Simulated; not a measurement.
Entries from a set of simulations; values are calculated unless marked as measured.

### A ladder of settings on generalised stacking fault on (110) of BePd (80 atoms)

The cell holds 80 atoms: 40 Be and 40 Pd. Its edges and angles: a = 5.626 Å, b = 7.956 Å, c = 19.941 Å, α = 90.0°, β = 86.0°, γ = 90.0°. It derives from BePd (CsCl-type). CsCl-type BePd (a = 2.813 A), cell with z along [110], 2 x 2 x 5 periods; the third cell vector is tilted by 0.500 of [001] and lengthened by 0 A, so the cell holds one fault; displaced by a Gaussian of 0.01 A. The structure's axis is c.

```
method                      : Kohn-Sham DFT, PBE, PAW (set soft_2), plane waves (and 2 further levels or steps)
program                     : unnamed code
settings of one run         : cutoff 420 eV, 4×3×1 k-mesh, Fermi-Dirac occupations, smearing width 0.1 eV, threads 4, repeats 1×1×1
cost                        : 6 runs, 8.9 min in all on 4 threads of Intel Xeon 6975P-C (Granite Rapids), shared host (the runs of this entry)
notes                       : The program’s warnings: slots ram shed. 80 levels are partly filled, by over 2 % (on the run’s k-points), as in a metal. The geometry was built by rule, was displaced at random and isn’t relaxed at this level: its force components are 0.55 eV/Å r.m.s. The host structure and its lattice constant were typed by rule, without a check against the phase diagram.
free energy per atom        : -3533.3311 eV/atom
density                     : 8.611 g/cm³
pressure                    : 5.278 GPa
r.m.s. force component      : 0.5542 eV/Å
wall time of the 6 DFT runs : 8.9 min
```

Tightening the reference moves its forces by 0.037 % with a cutoff of 500 eV, within the tolerance. No finished run tests a denser k-mesh on its own, so convergence there is open, and in a cell without a clear gap sampling can be the largest error. Of the other numerical variants, support functions low (0.11 %), support functions medium (0.11 %) and cutoff 350 eV (0.14 %) stay within 1 % of the reference; Γ point alone (31 %) lies over 1 %. At 80 atoms the fastest of the runs at a preset level, support functions low, takes roughly 1.5 times the time of plane waves (whose run also made extra analyses, so the like-for-like ratio is larger), in 14 SCF cycles against 8.

**Twisted Ti3C2O2 MXene bilayer, 38.21° (98 atoms): cost and accuracy of settings**

The cell holds 98 atoms: 42 Ti, 28 C and 28 O. Its edges and angles: a = 8.043 Å, b = 8.043 Å, c = 30.520 Å, α = 90.0°, β = 90.0°, γ = 120.0°. It derives from Ti3C2O2 (Ti3C2O2 MXene). Ti3C2O2 MXene (a = 3.04 A) under Ti3C2O2 MXene (a = 3.04 A), bilayer, commensurate cell of 7 unit cells a layer, twist 38.21 deg; facing atoms 2.72 A apart; 14 A of vacuum; flat layers, displaced by a Gaussian of 0.01 A. Regions: layer 1, 49 atoms (21 Ti, 14 C and 14 O); layer 2, 49 atoms (21 Ti, 14 C and 14 O). Vacuum lies along c.

```
method                                        : Kohn-Sham DFT, PBE+D4, PAW (set soft_2), plane waves (and 1 further level or step)
program                                       : unnamed code
settings of one run                           : cutoff 420 eV, 2×2×1 k-mesh, Fermi-Dirac occupations, smearing width 0.05 eV, threads 4, repeats 1×1×1
cost                                          : 6 runs, 9 min in all on 4 threads of Intel Xeon 6975P-C (Granite Rapids), shared host (the runs of this entry)
notes                                         : This run has no spin polarisation, although Ti can carry a moment. The program’s warnings: slots ram shed and xc potential rough in thin density. In the reference run: levels near the Fermi energy are neither full nor empty under the smearing, so no gap is quoted. The geometry was built by rule, was displaced at random and isn’t relaxed at this level: its force components are 0.25 eV/Å r.m.s. The main run has no spin polarisation, so moments on Ti can’t form in it, and no Hubbard term.
free energy per atom                          : -1306.3011 eV/atom
r.m.s. force component                        : 0.25 eV/Å
potential in mid-vacuum, over the Fermi level : 6.013 eV
wall time of the 6 DFT runs                   : 9 min
```

Tightening the reference moves its forces by 0.027 % with cutting off the images along the normal and 9.0e-4 % with the preset high at the same cutoff, within the tolerance. No finished run tests a higher cutoff or a denser k-mesh on its own, so convergence there is open, and in a cell without a clear gap sampling can be the largest error. Of the other numerical variants, Γ point alone (65 %) and cutoff 200 eV (183 %) lie over 1 %. The change to functional RPBE+D4 moves the forces by 22 meV/Å r.m.s. (8.9 %).

[Logs are printed without paths, hosts, clocks, repeated set-up lines and the standing remarks that a program may print on its own settings, such as how far it seeks lower states.]

[Hosts, paths, dates, database ids (printed as entryN), source tags and the programs' standing remarks are cut or masked in the printed files.]
